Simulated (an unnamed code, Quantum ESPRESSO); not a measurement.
# BaO (P6_3/mmc): third-order response, part 2 of 4

Which lines does BaO (P6_3/mmc) show in Raman and infrared spectra?

Quantum ESPRESSO 8.0 development, patched; DFT LDA, scalar-relativistic, plane waves, PseudoDojo norm-conserving pseudopotentials.

So far. Step 2 (A probe with smearing): A gap of 2.3 eV opens on this mesh, so the crystal is taken as an insulator; the start stands at -5.5 GPa. Step 4 (Ground state): The cell stands at -0.018 GPa, close enough for phonons. The relaxed cell has a = 3.720, c = 6.489 Å (conventional setting).

### 5. Linear response at Γ

At q = 0 one unit cell holds all displacements; symmetry groups them into irreducible representations that are solved one by one. The response to a field gives ε∞ and the Born charges, which polar modes need. Third-order response adds the Raman tensors.

ph.in reads:

```
phonons
 &inputph
    prefix='x',
    outdir='./tmp',
    fildyn='g.dyn',
    tr2_ph=1.0d-18,
    epsil=.true.,
    lraman=.true.,
    elop=.true.,
 /
0.000000000000 0.000000000000 0.000000000000
```

On the command line:

```bash
$ OMP_NUM_THREADS=1 mpirun -n 16 ph.x -nk 16 -in ph.in > ph.out
```

Log:

```text
[banners, grids, parts of the stress and lines that vanish by symmetry left out]
[banner, memory and clock lines left out]
Program PHONON v.8.0dev

[...]
(   1q-points):
[...]
Exchange-correlation= PW
                           (   1   4   0   0   0   0   0)
[...]
kinetic-energy cut-off    =      84.0000  Ry
     charge density cut-off    =     336.0000  Ry
     convergence threshold     =      1.0E-18
[...]
Exchange-correlation= PW
                           (   1   4   0   0   0   0   0)
[...]
q = (   0.0000000   0.0000000   0.0000000 )
     25 Sym.Ops. (with q -> -q+G )
     G cutoff =  420.4999  (  54665 G-vectors)     FFT grid: ( 45, 45, 72)
     number of k points=    48
[...]
Mode symmetry, D_6h(6/mmm) point group:
[...]
Dielectric constant
[...]
End of electric fields calculation
          Dielectric constant in cartesian axis
          (       4.621445294      -0.000000000       0.000000000 )
          (      -0.000000000       4.621445294       0.000000000 )
          (       0.000000000       0.000000000       4.918481631 )
          Effective charges (d Force / dE) in cartesian axis without acoustic sum rule applied (asr)
           atom    1  Ba    Mean Z*:        2.61840
      Ex  (        2.43971        0.00000        0.00000 )
      Ey  (        0.00000        2.43971        0.00000 )
      Ez  (        0.00000       -0.00000        2.97580 )
           atom    2  Ba    Mean Z*:        2.61840
      Ex  (        2.43971        0.00000        0.00000 )
      Ey  (        0.00000        2.43971        0.00000 )
      Ez  (        0.00000        0.00000        2.97580 )
           atom    3  O     Mean Z*:       -2.61846
      Ex  (       -2.43977       -0.00000        0.00000 )
      Ey  (        0.00000       -2.43977        0.00000 )
      Ez  (        0.00000       -0.00000       -2.97586 )
           atom    4  O     Mean Z*:       -2.61846
      Ex  (       -2.43977       -0.00000        0.00000 )
      Ey  (        0.00000       -2.43977        0.00000 )
      Ez  (        0.00000        0.00000       -2.97586 )
          Effective charges Sum: Mean:       -0.00012
[...]
Effective charges (d Force / dE) in cartesian axis with asr applied:
           atom    1  Ba    Mean Z*:        2.61843
[...]
atom    2  Ba    Mean Z*:        2.61843
[...]
atom    3  O     Mean Z*:       -2.61843
[...]
atom    4  O     Mean Z*:       -2.61843
[...]
Dielectric constant from finite-differences
          (       4.621502048      -0.000000000       0.000000000 )
          (      -0.000000000       4.621502048       0.000000000 )
          (      -0.000000000      -0.000000000       4.918459351 )
[...]
(       0.000000000       0.000000000       0.000000000 )
          (      -0.000000000       0.000000000       0.000000000 )
          (       0.000000000       0.000000000       0.000000000 )
          (      -0.000000000       0.000000000      -0.000000000 )
          (      -0.000000000      -0.000000000       0.000000000 )
          (       0.000000000       0.000000000      -0.000000000 )
          (       0.000000000      -0.000000000      -0.000000000 )
          (       0.000000000       0.000000000      -0.000000000 )
[...]
(       0.000000000       0.000000000       0.000000000 )
          (       0.000000000       0.000000000       0.000000000 )
          (      -0.000000000      -0.000000000       0.000000000 )
          (      -0.000000000       0.000000000       0.000000000 )
          (       0.000000000       0.000000000       0.000000000 )
[...]
Representation #   1 mode #   1
[...]
End of self-consistent calculation
     Convergence has been achieved
     Representation #   2 modes #   2   3
[...]
End of self-consistent calculation
     Convergence has been achieved
     Representation #   3 mode #   4
[...]
End of self-consistent calculation
     Convergence has been achieved
     Representation #   4 mode #   5
[...]
End of self-consistent calculation
     Convergence has been achieved
     Representation #   5 mode #   6
[...]
End of self-consistent calculation
     Convergence has been achieved
     Representation #   6 modes #   7   8
[...]
End of self-consistent calculation
     Convergence has been achieved
     Representation #   7 modes #   9  10
[...]
End of self-consistent calculation
     Convergence has been achieved
     Representation #   8 modes #  11  12
[...]
End of self-consistent calculation
     Convergence has been achieved
[...]
Dielectric constant in cartesian axis
          (       4.621445294      -0.000000000       0.000000000 )
          (      -0.000000000       4.621445294       0.000000000 )
          (       0.000000000       0.000000000       4.918481631 )
          Effective charges (d Force / dE) in cartesian axis without acoustic sum rule applied (asr)
           atom    1  Ba    Mean Z*:        2.61840
      Ex  (        2.43971        0.00000        0.00000 )
      Ey  (        0.00000        2.43971        0.00000 )
      Ez  (        0.00000       -0.00000        2.97580 )
           atom    2  Ba    Mean Z*:        2.61840
      Ex  (        2.43971        0.00000        0.00000 )
      Ey  (        0.00000        2.43971        0.00000 )
      Ez  (        0.00000        0.00000        2.97580 )
           atom    3  O     Mean Z*:       -2.61846
      Ex  (       -2.43977       -0.00000        0.00000 )
      Ey  (        0.00000       -2.43977        0.00000 )
      Ez  (        0.00000       -0.00000       -2.97586 )
           atom    4  O     Mean Z*:       -2.61846
      Ex  (       -2.43977       -0.00000        0.00000 )
      Ey  (        0.00000       -2.43977        0.00000 )
      Ez  (        0.00000        0.00000       -2.97586 )
          Effective charges Sum: Mean:       -0.00012
[...]
Effective charges (d Force / dE) in cartesian axis with asr applied:
           atom    1  Ba    Mean Z*:        2.61843
[...]
atom    2  Ba    Mean Z*:        2.61843
[...]
atom    3  O     Mean Z*:       -2.61843
[...]
atom    4  O     Mean Z*:       -2.61843
[...]
q = (    0.000000000   0.000000000   0.000000000 )
[...]
freq (    1) =      -0.056074 [THz] =      -1.870420 [cm-1]
     freq (    2) =       0.021349 [THz] =       0.712133 [cm-1]
     freq (    3) =       0.021349 [THz] =       0.712133 [cm-1]
     freq (    4) =       2.665988 [THz] =      88.927776 [cm-1]
     freq (    5) =       2.665988 [THz] =      88.927776 [cm-1]
     freq (    6) =       4.686218 [THz] =     156.315410 [cm-1]
     freq (    7) =       5.250544 [THz] =     175.139283 [cm-1]
     freq (    8) =       5.405375 [THz] =     180.303912 [cm-1]
     freq (    9) =       5.405375 [THz] =     180.303912 [cm-1]
     freq (   10) =       6.962172 [THz] =     232.233054 [cm-1]
     freq (   11) =       6.962172 [THz] =     232.233054 [cm-1]
     freq (   12) =      13.150927 [THz] =     438.667719 [cm-1]
[...]
Mode symmetry, D_6h(6/mmm) point group:
     freq (   1-   1) =         -1.9  [cm-1]   --> A_2u            I
     freq (   2-   3) =          0.7  [cm-1]   --> E_1u            I
     freq (   4-   5) =         88.9  [cm-1]   --> E_2g            R
     freq (   6-   6) =        156.3  [cm-1]   --> A_2u            I
     freq (   7-   7) =        175.1  [cm-1]   --> B_1g
     freq (   8-   9) =        180.3  [cm-1]   --> E_2u
     freq (  10-  11) =        232.2  [cm-1]   --> E_1u            I
     freq (  12-  12) =        438.7  [cm-1]   --> B_2u
```

This step gave:

```yaml
miss_of_the_charge_sum_rule: 1.20e-4 e
largest_acoustic_frequency_at_the_zone_centre_before_the_sum_rule: -1.87 cm⁻¹
highest_optical_zone_centre_mode_no_lo_to_term: 438.7 cm⁻¹
lowest_optical_zone_centre_mode: 88.93 cm⁻¹
mean_high_frequency_dielectric_constant: 4.720
largest_born_charge_in_size_third_of_the_trace: 2.619 e
```

Born charge (rows field, columns displacement), before the sum rule (e), principal values of the symmetric part by kind of site:

```
atom  atoms with these values    low  middle   high   mean
 Ba1                        2   2.44    2.44   2.98   2.62
  O3                        2  -2.98   -2.44  -2.44  -2.62
```

In full for Ba1:

```
2.44 0.00 0.00
0.00 2.44 0.00
0.00 0.00 2.98
```

High-frequency dielectric tensor:

```
4.62 0.00 0.00
0.00 4.62 0.00
0.00 0.00 4.92
```

The acoustic modes at Γ come out as far as 1.9 cm⁻¹ from zero, where they should vanish, a small numerical error; the Born charges miss their sum rule by 1.2e-4 e, which is good.

### 6. Modes with the sum rule

A rigid shift of the crystal must cost nothing, but grids and finite bases break this; the acoustic sum rule is imposed before the matrix is diagonalised again. With Born charges the intensities follow, and the static dielectric tensor.

dynmat.in reads:

```
 &input
    fildyn='g.dyn',
    asr='crystal',
    fileig='dynmat.eig',
    lperm=.true.,
 /
```

On the command line:

```bash
$ dynmat.x -in dynmat.in > dynmat.out
```

Log:

```text
[banner, memory and clock lines left out]
Program DYNMAT v.8.0dev

     Reading Dynamical Matrix from file g.dyn
     ...Force constants read
     ...epsilon and Z* read
     ...Raman cross sections read
     Acoustic Sum Rule: || Z*(ASR) - Z*(orig)|| =    1.074353E-04
     Acoustic Sum Rule: ||dyn(ASR) - dyn(orig)||=    3.630328E-05
     A direction for q was not specified:TO-LO splitting will be absent

     Polarizability (A^3 units)
     multiply by 0.446398 for Clausius-Mossotti correction (not under assume_isolated = 'mt')
        22.406743   -0.000000    0.000000
        -0.000000   22.406743    0.000000
         0.000000    0.000000   24.244578

     IR activities are in (D/A)^2/amu units
     Raman activities are in A^4/amu units
     multiply Raman by 0.039709 for Clausius-Mossotti correction (not under assume_isolated = 'mt')

# mode   [cm-1]    [THz]      IR          Raman   depol.fact
    1     -0.00   -0.0000    0.0000         0.0000    0.7500
    2      0.00    0.0000    0.0000         0.0000    0.5435
    3      0.00    0.0000    0.0000         0.0000    0.7500
    4     88.93    2.6660    0.0000         4.4287    0.7500
    5     88.93    2.6660    0.0000         4.4287    0.7500
    6    156.38    4.6882   28.5155         0.0000    0.3313
    7    175.14    5.2505    0.0000         0.0000    0.6329
    8    180.30    5.4054    0.0000         0.0000    0.7500
    9    180.30    5.4054    0.0000         0.0000    0.7500
   10    232.22    6.9619   19.1669         0.0000    0.7500
   11    232.22    6.9619   19.1669         0.0000    0.7498
   12    438.67   13.1509    0.0000         0.0000    0.7079

Electronic dielectric permittivity tensor (relative, adimensional)
         4.621445   -0.000000    0.000000
        -0.000000    4.621445    0.000000
         0.000000    0.000000    4.918482

 ... with zone-center polar mode contributions
        14.370898    0.000000    0.000000
         0.000000   14.370898    0.000000
         0.000000    0.000000   36.904317

)
[end of the log left out, with the tail of the file of modes that dynmat.x writes under the same name]
```

Read from the output:

```
mean static dielectric constant : 21.88
```

Unit eigenvectors of the mass-weighted matrix after the sum rule; no LO-TO term. The modes at Γ (shares of kinetic energy by element, %):

```csv
mode,frequency (cm⁻¹),symmetry,Ba %,O %
1,0.0,acoustic,90,10
2,0.0,acoustic,90,10
3,0.0,acoustic,90,10
4,88.9,E2g,100,0
5,88.9,E2g,100,0
6,156.4,A2u,10,90
7,175.1,B1g,100,0
8,180.3,E2u,0,100
9,180.3,E2u,0,100
10,232.2,E1u,10,90
11,232.2,E1u,10,90
12,438.7,B2u,0,100
```

Displacements in mode 4 (88.9 cm⁻¹), the largest set to 1:
```
Ba1  1.00  0.02  0.00
Ba2 -1.00 -0.02  0.00
O3   0.00  0.00  0.00
O4   0.00  0.00  0.00
```

Displacements in mode 12 (438.7 cm⁻¹), the largest set to 1:
```
Ba1  0.00  0.00  0.00
Ba2  0.00  0.00  0.00
O3   0.00  0.00  1.00
O4   0.00  0.00 -1.00
```

Degenerate modes summed, no LO-TO term. Infrared lines, with heights relative to the strongest:

```csv
position (cm⁻¹),lines merged,label,"IR intensity, relative"
89,2,E2g,0.0
156,1,A2u,74
175,1,B1g,0.0
180,2,E2u,0.0
232,2,E1u,100
439,1,B2u,0.0
```

Degenerate modes summed. Lines of the Raman spectrum (strongest = 100):

```csv
position (cm⁻¹),lines merged,label,"Raman activity, relative"
89,2,E2g,100
156,1,A2u,0.0
175,1,B1g,0.0
180,2,E2u,0.0
232,2,E1u,0.0
439,1,B2u,0.0
```

Static dielectric tensor (ions relaxed, fixed cell):

```
14.37  0.00  0.00
 0.00 14.37  0.00
 0.00  0.00 36.90
```

The rule moves no optical mode by more than 0.1 cm⁻¹.

### 7. Sum rules set otherwise: a sum rule for molecules or wires on a crystal

This rule also removes rotations, which suits molecules and not a crystal; it is tried to see the harm.

dynmat.in reads:

```
 &input
    fildyn='g.dyn',
    asr='zero-dim',
    fileig='dynmat.eig',
    lperm=.true.,
 /
```

On the command line:

```bash
$ dynmat.x -in dynmat.in > dynmat.out
```

Log:

```text
[banner, memory and clock lines left out]
Program DYNMAT v.8.0dev

     Reading Dynamical Matrix from file g.dyn
     ...Force constants read
     ...epsilon and Z* read
     ...Raman cross sections read
     Warning: this looks like a crystal, not a molecule in a box: use asr = 'crystal'
     Acoustic Sum Rule: || Z*(ASR) - Z*(orig)|| =    4.572802E-01
     Acoustic Sum Rule: ||dyn(ASR) - dyn(orig)||=    2.198670E-01
     Message from routine dynmat:
     WARNING: the charges keep any dipole. Ignore the strengths of the modes set to zero; with q typed a rigid rotation may get a frequency
     A direction for q was not specified:TO-LO splitting will be absent

     Polarizability (A^3 units)
     multiply by 0.446398 for Clausius-Mossotti correction (not under assume_isolated = 'mt')
        22.406743   -0.000000    0.000000
        -0.000000   22.406743    0.000000
         0.000000    0.000000   24.244578

     IR activities are in (D/A)^2/amu units
     Raman activities are in A^4/amu units
     multiply Raman by 0.039709 for Clausius-Mossotti correction (not under assume_isolated = 'mt')

# mode   [cm-1]    [THz]      IR          Raman   depol.fact
    1     -0.00   -0.0000    2.7795         2.4646    0.7500
    2     -0.00   -0.0000    0.3605         0.3429    0.7500
    3      0.00    0.0000    0.2268         0.1161    0.7500
    4      0.00    0.0000    1.3723         3.0826    0.7500
    5      0.00    0.0000    0.3561         0.3781    0.7500
    6      0.00    0.0000   15.2910         0.1934    0.7500
    7    122.48    3.6719    1.1862         1.6936    0.7500
    8    157.93    4.7347   22.1401         0.2925    0.7500
    9    176.88    5.3029    8.1136         0.2733    0.7500
   10    224.49    6.7299   11.4546         0.0110    0.7500
   11    230.14    6.8995    3.4197         0.0092    0.7500
   12    438.67   13.1509    0.0000         0.0000    0.7500

Electronic dielectric permittivity tensor (relative, adimensional)
         4.621445   -0.000000    0.000000
        -0.000000    4.621445    0.000000
         0.000000    0.000000    4.918482

 ... with zone-center polar mode contributions
        10.544167   -1.860964    7.917530
        -1.860964   17.088133   -1.472022
         7.917530   -1.472022   28.166889

[end of the log left out, with the tail of the file of modes that dynmat.x writes under the same name]
```

The program raised no error, yet the settings are not those of a careful run.

The fault: a sum rule for molecules or wires on a crystal; 3 optical modes are projected out to zero frequency, as if they were rotations, and the static dielectric tensor is spoilt.

For a crystal the rule has to be 'simple' or 'crystal'.

Zone-centre frequencies as printed; negative means imaginary. Modes:

```csv
mode,frequency (cm⁻¹)
1,0
2,0
3,0
4,0
5,0
6,0
7,122.5
8,157.9
9,176.9
10,224.5
11,230.1
12,438.7
```

### 8. Sum rules set otherwise (asr no)

Without the rule the raw error of the acoustic modes shows.

dynmat.in reads:

```
 &input
    fildyn='g.dyn',
    asr='no',
    fileig='dynmat.eig',
    lperm=.true.,
 /
```

On the command line:

```bash
$ dynmat.x -in dynmat.in > dynmat.out
```

Log:

```text
[banner, memory and clock lines left out]
Program DYNMAT v.8.0dev

     Reading Dynamical Matrix from file g.dyn
     ...Force constants read
     ...epsilon and Z* read
     ...Raman cross sections read
     A direction for q was not specified:TO-LO splitting will be absent

     Polarizability (A^3 units)
     multiply by 0.446398 for Clausius-Mossotti correction (not under assume_isolated = 'mt')
        22.406743   -0.000000    0.000000
        -0.000000   22.406743    0.000000
         0.000000    0.000000   24.244578

     IR activities are in (D/A)^2/amu units
     Raman activities are in A^4/amu units
     multiply Raman by 0.039709 for Clausius-Mossotti correction (not under assume_isolated = 'mt')

# mode   [cm-1]    [THz]      IR          Raman   depol.fact
    1     -1.87   -0.0561    0.0000         0.0000    0.3333
    2      0.71    0.0214    0.0000         0.0000    0.7499
    3      0.71    0.0214    0.0000         0.0000    0.7500
    4     88.93    2.6660    0.0000         4.4287    0.7500
    5     88.93    2.6660    0.0000         4.4287    0.7500
    6    156.32    4.6862   28.5161         0.0000    0.3333
    7    175.14    5.2505    0.0000         0.0000    0.5808
    8    180.30    5.4054    0.0000         0.0000    0.7500
    9    180.30    5.4054    0.0000         0.0000    0.7500
   10    232.23    6.9622   19.1672         0.0000    0.7499
   11    232.23    6.9622   19.1672         0.0000    0.7500
   12    438.67   13.1509    0.0000         0.0000    0.7022

Electronic dielectric permittivity tensor (relative, adimensional)
         4.621445   -0.000000    0.000000
        -0.000000    4.621445    0.000000
         0.000000    0.000000    4.918482

 ... with zone-center polar mode contributions
        14.370398   -0.000000   -0.000000
        -0.000000   14.370398   -0.000000
        -0.000000   -0.000000   36.931945

[end of the log left out, with the tail of the file of modes that dynmat.x writes under the same name]
```

This step gave:

```
mean static dielectric constant : 21.89
```

Zone-centre frequencies as printed; negative means imaginary. Modes:

```csv
mode,frequency (cm⁻¹)
1,-1.87
2,0.71
3,0.71
4,88.93
5,88.93
6,156.3
7,175.1
8,180.3
9,180.3
10,232.2
11,232.2
12,438.7
```

Against the first rule no mode moves by more than 1.9 cm⁻¹.

### 9. The LO-TO splitting (1 0 0)

A longitudinal polar mode sets up a macroscopic field that stiffens it; the term hangs on the direction from which q goes to zero.

dynmat.in reads:

```
 &input
    fildyn='g.dyn',
    asr='crystal',
    fileig='dynmat.eig',
    q(1)=1.0,
    q(2)=0.0,
    q(3)=0.0,
 /
```

On the command line:

```bash
$ dynmat.x -in dynmat.in > dynmat.out
```

Log:

```text
[banner, memory and clock lines left out]
Program DYNMAT v.8.0dev

     Reading Dynamical Matrix from file g.dyn
     ...Force constants read
     ...epsilon and Z* read
     ...Raman cross sections read
     Acoustic Sum Rule: || Z*(ASR) - Z*(orig)|| =    1.074353E-04
     Acoustic Sum Rule: ||dyn(ASR) - dyn(orig)||=    3.630328E-05

     Polarizability (A^3 units)
     multiply by 0.446398 for Clausius-Mossotti correction (not under assume_isolated = 'mt')
        22.406743   -0.000000    0.000000
        -0.000000   22.406743    0.000000
         0.000000    0.000000   24.244578

     IR activities are in (D/A)^2/amu units
     Raman activities are in A^4/amu units
     multiply Raman by 0.039709 for Clausius-Mossotti correction (not under assume_isolated = 'mt')

# mode   [cm-1]    [THz]      IR          Raman   depol.fact
    1     -0.00   -0.0000    0.0000         0.0000    0.7117
    2      0.00    0.0000    0.0000         0.0000    0.7500
    3      0.00    0.0000    0.0000         0.0000    0.7498
    4     88.93    2.6660    0.0000         4.4287    0.7500
    5     88.93    2.6660    0.0000         4.4287    0.7500
    6    156.38    4.6882   28.5155         0.0000    0.3313
    7    175.14    5.2505    0.0000         0.0000    0.5947
    8    180.30    5.4054    0.0000         0.0000    0.7500
    9    180.30    5.4054    0.0000         0.0000    0.7500
   10    232.22    6.9619   19.1669         0.0000    0.7471
   11    409.51   12.2767   19.1669         0.0000    0.7499
   12    438.67   13.1509    0.0000         0.0000    0.7079

[end of the log left out, with the tail of the file of modes that dynmat.x writes under the same name]
```

Read from the output:

- highest mode moved by the LO-TO term: 409.5 cm⁻¹

Zone-centre frequencies as printed; negative means imaginary. Modes:

```
mode  frequency (cm⁻¹)
   1                 0
   2                 0
   3                 0
   4             88.93
   5             88.93
   6             156.4
   7             175.1
   8             180.3
   9             180.3
  10             232.2
  11             409.5
  12             438.7
```

The field moves one mode, from 232 to 410 cm⁻¹; the others stay.

(Part 2 of 4 ends here.)

[Host names and launcher messages were left out of these logs when they were recorded.]

[Logs are printed without paths, hosts, clocks, repeated set-up lines and the standing remarks that a program may print on its own settings, such as how far it seeks lower states.]

[Hosts, paths, dates, database ids (printed as entryN), source tags and the programs' standing remarks are cut or masked in the printed files.]
